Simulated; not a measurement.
# Be_B in BAs (F-43m), charge −1, part 2 of 2

Aim: the structure, spin and electronic states of Be_B in BAs (F-43m) with charge −1. The model is a cell of 64 host atoms with 1 B taken out and 1 Be put in.

Plane-wave PAW DFT, PBE; relaxation and single points of a defect supercell at fixed charge in a uniform background.

So far: Starting point; Relaxing the atoms, PBE.

**3. Single point on the relaxed structure**

Level of this step: plane-wave PAW DFT, PBE; single point of a charged defect supercell on the structure relaxed with PBE; PAW set soft_1.

The relaxed structure is kept and the sampling changed to a 2×2×2 shifted mesh. This run also reports how far each state near the gap is spread.

The sampling is now a 2×2×2 shifted mesh.

File qm1.point/input.yaml:

```yaml
crystal:
  checkpoint: "../qm1.relax_smeared.run"
  host: checkpoint
total_charge: -1
basis:
  ecutwfc: 420
  xc_grid: 2
hamiltonian:
  xc: pbe
  pseudopotentials: { kind: paw, paw: { folder: soft_1 } }
kpoints:
  mp_grid: { grid: [2, 2, 2], shift: [0.5, 0.5, 0.5] }
scf:
  occupations: { method: fermi_dirac, width: 0.01 }
  max_iter: 80
output:
  forces: true
  eigenvalues: true
  charged_corrections:
    epsilon: 9.86
    static_epsilon: 9.94
    defect_position: [0.5, 0.5, 0.5]
  eigenstates: { localisation: true }
  populations: true
  band_densities: [{ bands: [v1, v1] }, { bands: [c1, c1] }]
  write_density: true
  write_potential: true
  volumetric_format: npy
  elf: true
checkpoint:
  read: "../qm1.relax_smeared.run"
  write: "../qm1.point.run"
  compress: false
  write_wavefunctions: false
  write_every: 100000
```

On the command line:

```bash
dft run input.yaml --threads 4 --pin off --max-ram 7536MiB --backend cpu --events-out ev --progress --plain --runs-dir out
```

Numbers of over 12 decimals in the logs are rounded to 6 here.

What it wrote:

```text
[...]
Warning: the atoms were moved onto the symmetric positions of the space group found under crystal.symmetry.tolerance 1.0e-5 (fractional; [...]
Warning: checkpoint.read: the run can stay near the saved state's solution: 58 site(s) moved relative to the saved geometry (max |Δs| = 7.000e-6 fractional); [...]
crystal.checkpoint: the structure is that of <dir>, a `relax` run, at its step 4: its result, under pbe at a charge of -1 e; 64 atoms read, 0 with a starting moment; crystal.structure_sha256 for this input is
[...]
Crystal: 64 atoms, lattice volume = 889.892 Å³
Basis set: ecut = 420 eV, 17365 PW (Γ), exchange–correlation on 144×144×144 points (8 copies of the dense FFT grid, shifted against one another)
Bands: 352, of which v1, the nominal top of the filled ones, is band 288 counted from 1 (287 counted from 0)
Symmetry: 1 space group operations
k-points: 4 of 8 (time reversal used)
[...]
iter 1 solved again at ethr=1.62e-5 eV; its pass at ethr=3.10e-3 eV (dr2=9.31e-2 eV) is discarded
[...]
SCF iter   7: F=-160313.769880 eV  HF=-160313.769879 eV  |F-HF|=6.25e-8  |Δ(HF+E_count)|=   2.58e-6  Δρ=2.09e-6  dr2=3.63e-8  ethr=1.74e-11  ⟨swp⟩=10.0  Hψ=10556  notcnv=0
SCF 1 converged in 7 iterations: F = -160313.769880 eV  dr2 = 3.63e-8
[...]
SCF converged after 7 iterations
Free energy (F): -160313.769880 eV
[...]
Internal energy: -160313.769880 eV  (E = F + TS)
E sigma→0 (E₀):  -160313.769880 eV
Fermi energy:    11.027325 eV
[...]
--- Forces (eV/Å), atoms counted from 1 ---
  atom   1  B      0.00000026     0.00000010    -0.00000003
  atom   2  B      0.00164844     0.01009645    -0.01009684
  [... 5 atoms left out ...]
  atom   8  As     0.06072425     0.06072423    -0.06072336
  [... 3 atoms left out ...]
  atom  12  B      0.00069046     0.00702037    -0.00068983
  [... 6 atoms left out ...]
  atom  19  B      0.00068976     0.00068984    -0.00702027
  [... 11 atoms left out ...]
  atom  31  As     0.06072366    -0.06072357     0.06072418
  [... 2 atoms left out ...]
  atom  34  B      0.00702042     0.00069006    -0.00068953
  [... 7 atoms left out ...]
  atom  42  B     -0.00702069    -0.00069008    -0.00068998
  [... 1 atom left out ...]
  atom  44  B     -0.00069002    -0.00702048    -0.00068970
  [... 1 atom left out ...]
  atom  46  As    -0.06072417    -0.06072365    -0.06072398
  [... 6 atoms left out ...]
  atom  53  As    -0.06072357     0.06072375     0.06072437
  [... 3 atoms left out ...]
  atom  57  Be     0.00000004     0.00000020     0.00000066
  [... 7 atoms left out ...]
  max |Σ_I F_I| component: 1.10e-6 eV/Å
--- Charged-cell corrections in eV (Makov–Payne, q = -1.000 e, ε = 9.860 of the electrons, 9.940 with the ions) ---
[...]
E_corr1          = +0.215396  (monopole, q²α_M/2εL)
  F Makov-Payne    = n/a  (the rows are of the electrons' constant alone; dft place-levels tells what screens the charge)
[...]
--- Band table (eV) ---
[...]
[... further k-points left out ...]
--- Löwdin populations: 64 sites ---
  site symbol       q [e]
     0      B      3.6001
     1      B      3.5997
  [... 5 atoms left out ...]
     7     As     14.8860
  [... 3 atoms left out ...]
    11      B      3.5941
  [... 6 atoms left out ...]
    18      B      3.5941
  [... 11 atoms left out ...]
    30     As     14.8860
  [... 2 atoms left out ...]
    33      B      3.5941
  [... 7 atoms left out ...]
    41      B      3.5941
  [... 1 atom left out ...]
    43      B      3.5941
  [... 1 atom left out ...]
    45     As     14.8860
  [... 6 atoms left out ...]
    52     As     14.8860
  [... 3 atoms left out ...]
    56     Be      0.6040
  [... 7 atoms left out ...]
  spilling = 0.002734 (of n_electrons = 576.000000)
--- Band densities, each state counted as filled ---
  window                                       electrons  max residual (eV)  cut levels
  bands: [v1, v1]                               2.000000             1.9e-9           4
  bands: [c1, c1]                               2.000000             1.3e-4           4
```

Run time: 2 min. Hardware: 4 threads of Arm Neoverse V1, shared host; peak memory 5.1 GiB; 7.6 min of CPU time.

The column dr2 measures how far the density is from self-consistency, as an energy; F and HF (Harris–Foulkes) agree once it is small.

Under PBE at a 2×2×2 shifted mesh the largest force component on this structure is 0.06 eV/Å.

From eigenstates.tsv, first k-point; energies on the run's zero. The participation number counts the atoms that a state is spread over, of 64; bands count from 0.

| spin | band | energy (eV) | occupation | participation | largest share on | share |
| --- | --- | --- | --- | --- | --- | --- |
| both | 282 | 9.058 | 2.00 | 19.0 | As8 | 0.17 |
| both | 283 | 9.167 | 2.00 | 54.8 | B27 | 0.02 |
| both | 284 | 9.371 | 2.00 | 43.6 | As53 | 0.06 |
| both | 285 | 9.371 | 2.00 | 43.6 | As46 | 0.06 |
| both | 286 | 10.046 | 2.00 | 51.1 | As53 | 0.05 |
| both | 287 | 10.046 | 2.00 | 51.1 | As46 | 0.05 |
| both | 288 | 12.009 | 0.00 | 60.6 | B43 | 0.02 |
| both | 289 | 12.009 | 0.00 | 60.6 | B2 | 0.03 |
| both | 290 | 12.061 | 0.00 | 59.5 | B1 | 0.03 |
| both | 291 | 12.416 | 0.00 | 62.4 | B3 | 0.02 |
| both | 292 | 12.416 | 0.00 | 62.4 | B2 | 0.02 |

Under PBE at the first k-point of a 2×2×2 shifted mesh, the highest filled state is spread over 51 of 64 atoms, and the lowest empty one, 1.96 eV above it, is spread over 61 of 64 atoms.

Löwdin populations of the atoms near the centre, and their excess over far atoms of the same element, which can also hold differences between inequivalent host sites (the log counts sites from 0):

| atom | distance from the centre (Å) | electrons | excess |
| --- | --- | --- | --- |
| Be57 | 0.00 | 0.604 | - |
| As8 | 2.14 | 14.886 | 0.506 |
| As46 | 2.14 | 14.886 | 0.506 |
| As31 | 2.14 | 14.886 | 0.506 |
| As53 | 2.15 | 14.886 | 0.506 |
| B12 | 3.42 | 3.594 | -0.009 |
| B34 | 3.42 | 3.594 | -0.009 |
| B42 | 3.42 | 3.594 | -0.009 |

Smooth density of the highest filled band in the ac plane at fractional y = 0.500, through the centre, with atoms of B and Be within 0.45 Å of it.

Ten steps, logarithmic in the rise over the least value, from '_' (0.00 × 1e-2 Å⁻³) to '@' (1.17 × 1e-2 Å⁻³), each cell a mean:
```
@@@@%%**==..____..--++**####%%##**==::____..::++##@@@@
%%%%##**====--::--==++**********++==--::----==++**%%%%
******++******++++++++++++==++++++++++++++************
====++**##%%%%##****++==--::::--++++****##%%%%##++====
..::==**%%@@@@%%##**++--..____::==**##%%@@@@@@##++--..
__..--**##@@@@@@@@##++::..____..--**%%@@%%@@%%##++::__
__..--++##%%%%@@@@##++--::::::--==**%%@@@@%%##**==::__
..::==++**##%%%%%%##++++++++++++++**##%%%%##****==--::
====++++++**********##%%%%####%%####**********++++====
******++====----==**%%@@@@@@@@@@@@##**==----==++++****
%%##**++--::..::==**%%@@@@@@@@@@@@##**--....::==++**##
####**==::____..==**%%@@@@%%@@@@%%##++--____..--++####
%%##**==--..__..==**%%@@@@@@@@@@@@##++--..__::--++##%%
####**++==--::::==##%%@@@@@@@@@@@@##**--::::--==++**##
++++++++++++++++++**%%%%%%%%%%%%%%##**++==++++++++++++
----==++****######****####****##******######**++++==--
__..--++**##%%@@@@##++============**%%@@@@%%##**==::..
__..--++##%%%%@@@@##++::........--**%%@@@@%%%%**==::__
__..==**%%@@@@%%%%##++--..____..==**##%%@@@@@@##++--__
::--==**%%@@@@%%##**++==::....--==**####%%@@%%##++--::
++++++**######****++++++==----==++++++****####**++++++
%%##**++++++========++++**++++**++++======++++++**####
@@@@%%**==::::..::--++**########**==::....::--++##%%@@
@@@@%%**==..____..::++##%%##%%##**==::______::++##@@@@
```
Columns run along a (9.6 Å), rows up along c (9.6 Å). Atoms in or near the plane, at fractional coordinates: B at (0.00, 0.00), B at (0.25, 0.25), B at (0.00, 0.50), B at (0.25, 0.75), B at (0.50, 0.00), B at (0.75, 0.25), Be at (0.50, 0.50), B at (0.75, 0.75).

Smooth density of the lowest empty band in the ac plane at fractional y = 0.500, through the centre, with atoms of B and Be within 0.45 Å of it.

Ten steps, logarithmic in the rise over the least value, from '0' (0.16 × 1e-3 Å⁻³) to '9' (5.09 × 1e-3 Å⁻³), each cell a mean:
```
888899999876677678899998888
877788888876777677888888778
887677887777888777788876778
988767887678888876788876789
998779998778898877899987889
998889999878888877899998899
998889999877888877899998889
888778888667788776789877788
887767777666677666677766778
777788877765555556778887777
667888888765333457788888776
677889888765301457888988877
677888888764312457788888777
667788887765444456788888766
777777777666666666677777777
888767887667777766678766788
988778998777888877899987889
998889999878888877899998889
998889999778888877899998899
998778998678888876789976789
887667887677888876778866788
877778888777787777888887778
877889998876777678899998778
788899999876666678899998888
```
Columns run along a (9.6 Å), rows up along c (9.6 Å). Atoms in or near the plane, at fractional coordinates: B at (0.00, 0.00), B at (0.25, 0.25), B at (0.00, 0.50), B at (0.25, 0.75), B at (0.50, 0.00), B at (0.75, 0.25), Be at (0.50, 0.50), B at (0.75, 0.75).

Electrostatic potential energy in the ac plane at fractional y = 0.500, through the centre, with atoms of B and Be within 0.45 Å of it. With pseudopotentials it is smooth inside the atoms' cores, unlike the true potential.

Ten even steps from '_' (-32 eV) to '@' (13 eV), each cell a mean:
```
__--%%@@@@@@@@@@@@@@@@%%--__..++@@@@@@@@@@@@@@@@@@**..
**##%%@@@@@@@@@@@@@@@@%%##****%%@@@@@@@@@@@@@@@@@@%%##
@@@@@@%%@@@@@@@@@@@@%%@@@@@@@@@@@@%%@@@@@@@@@@%%%%@@@@
@@@@@@@@@@%%%%%%%%@@@@@@@@@@@@@@@@@@@@%%%%%%@@@@@@@@@@
@@@@@@@@%%**----**%%@@@@@@@@@@@@@@@@%%==::==%%@@@@@@@@
@@@@@@@@%%--____--%%@@@@@@@@@@@@@@@@**..____**@@@@@@@@
@@@@@@@@%%==__..==%%@@@@@@@@@@@@@@@@##::__::##@@@@@@@@
@@@@@@@@@@%%****%%@@@@@@@@@@@@@@@@@@%%##**##%%@@@@@@@@
@@@@@@%%@@@@@@@@@@@@@@@@@@@@@@@@@@@@@@@@@@@@@@%%@@@@@@
%%%%@@@@@@@@@@@@@@@@@@@@@@%%%%@@@@@@@@@@@@@@@@@@@@@@%%
::++%%@@@@@@@@@@@@@@@@%%**====##@@@@@@@@@@@@@@@@@@##==
__::##@@@@@@@@@@@@@@@@%%--__..++@@@@@@@@@@@@@@@@%%++__
__--%%@@@@@@@@@@@@@@@@%%==..::**@@@@@@@@@@@@@@@@@@**..
**##%%@@@@@@@@@@@@@@@@@@%%**##%%@@@@@@@@@@@@@@@@@@%%**
@@@@@@%%@@@@@@@@@@@@@@@@@@@@@@@@@@@@@@@@@@@@@@%%@@@@@@
@@@@@@@@@@@@%%%%@@@@@@@@@@@@@@@@@@@@@@%%%%%%@@@@@@@@@@
@@@@@@@@%%**----**@@@@@@@@@@@@@@@@@@%%++--==%%@@@@@@@@
@@@@@@@@%%--____--%%@@@@@@@@@@@@@@@@**..____**@@@@@@@@
@@@@@@@@%%==____==%%@@@@@@@@@@@@@@@@##::__..##@@@@@@@@
@@@@@@@@@@%%****%%@@@@@@@@@@@@@@@@@@%%##**##%%@@@@@@@@
@@@@@@%%@@@@@@@@@@@@%%@@@@@@@@@@@@%%@@@@@@@@@@%%@@@@@@
%%%%@@@@@@@@@@@@@@@@@@@@%%%%%%@@@@@@@@@@@@@@@@@@@@@@%%
::++%%@@@@@@@@@@@@@@@@%%++::--##@@@@@@@@@@@@@@@@@@##==
__..##@@@@@@@@@@@@@@@@##::____==@@@@@@@@@@@@@@@@%%++__
```
Columns run along a (9.6 Å; values clipped at the 3rd and 97th percentile), rows up along c (9.6 Å). Atoms in or near the plane, at fractional coordinates: B at (0.00, 0.00), B at (0.25, 0.25), B at (0.00, 0.50), B at (0.25, 0.75), B at (0.50, 0.00), B at (0.75, 0.25), Be at (0.50, 0.50), B at (0.75, 0.75).

From the caveats of place-levels on the PBE run of this state at a 2×2×2 shifted mesh, each cut to its opening words:

- charge −1: it parts from the run at its places by a charge that spreads by about 3.4 Å along one vector (1.7 Å or more is wide), by its potential at epsilon 9.86, taken [...]

**4. Results**

* charge: −1
* total moment: none, the run has no spin polarisation
* energy gained in the first finished relaxation of this state as set up: 0.69 eV, from the randomly displaced start
* largest displacement from the ideal sites: 0.06 Å
* neighbours of Be57: As 2.14, As 2.14, As 2.14, As 2.14, B 3.42, B 3.42, B 3.42, B 3.42, B 3.42, B 3.42, B 3.42, B 3.42, B 3.42, B 3.42 Å
* move of Be57 off its site: 0.00 Å
* highest filled state at the first k-point: spread over 51 of 64 atoms
* lowest empty state at the first k-point: 1.96 eV above it, spread over 61 of 64 atoms

At charge −1 the cell relaxes by 0.69 eV from its start (a figure that depends in part on that start) in its first finished relaxation; after the last one (PBE) atoms stand up to 0.06 Å from the ideal sites; at the first k-point the highest filled state is spread over 51 of 64 atoms and the lowest empty one lies 1.96 eV above it. place-levels (PBE) holds charge −1 at 0 μB. The energy fell by 0.689 eV from the randomly displaced start; against the sites as typed, As8 ends farthest off, by 0.06 Å, once the mean shift is taken out. Against a neutral run at the same places, place-levels reads the difference in charge as wide (3.43 Å where it is widest against the cell, wide from 1.67 Å); the carrier so read can be that of either run. Keep in mind: PBE makes the gap too small and tends to spread out bound carriers.

[Logs are printed without paths, hosts, clocks, repeated set-up lines and the standing remarks that a program may print on its own settings, such as how far it seeks lower states.]

[Hosts, paths, dates, database ids (printed as entryN), source tags and the programs' standing remarks are cut or masked in the printed files.]

[A defect's name tells the site on which it was built; relaxed atoms can leave that site.]

[For some hosts the program warned that the k-mesh of the response run may be too coarse for force constants and the static dielectric constant; such warnings are not shown here.]
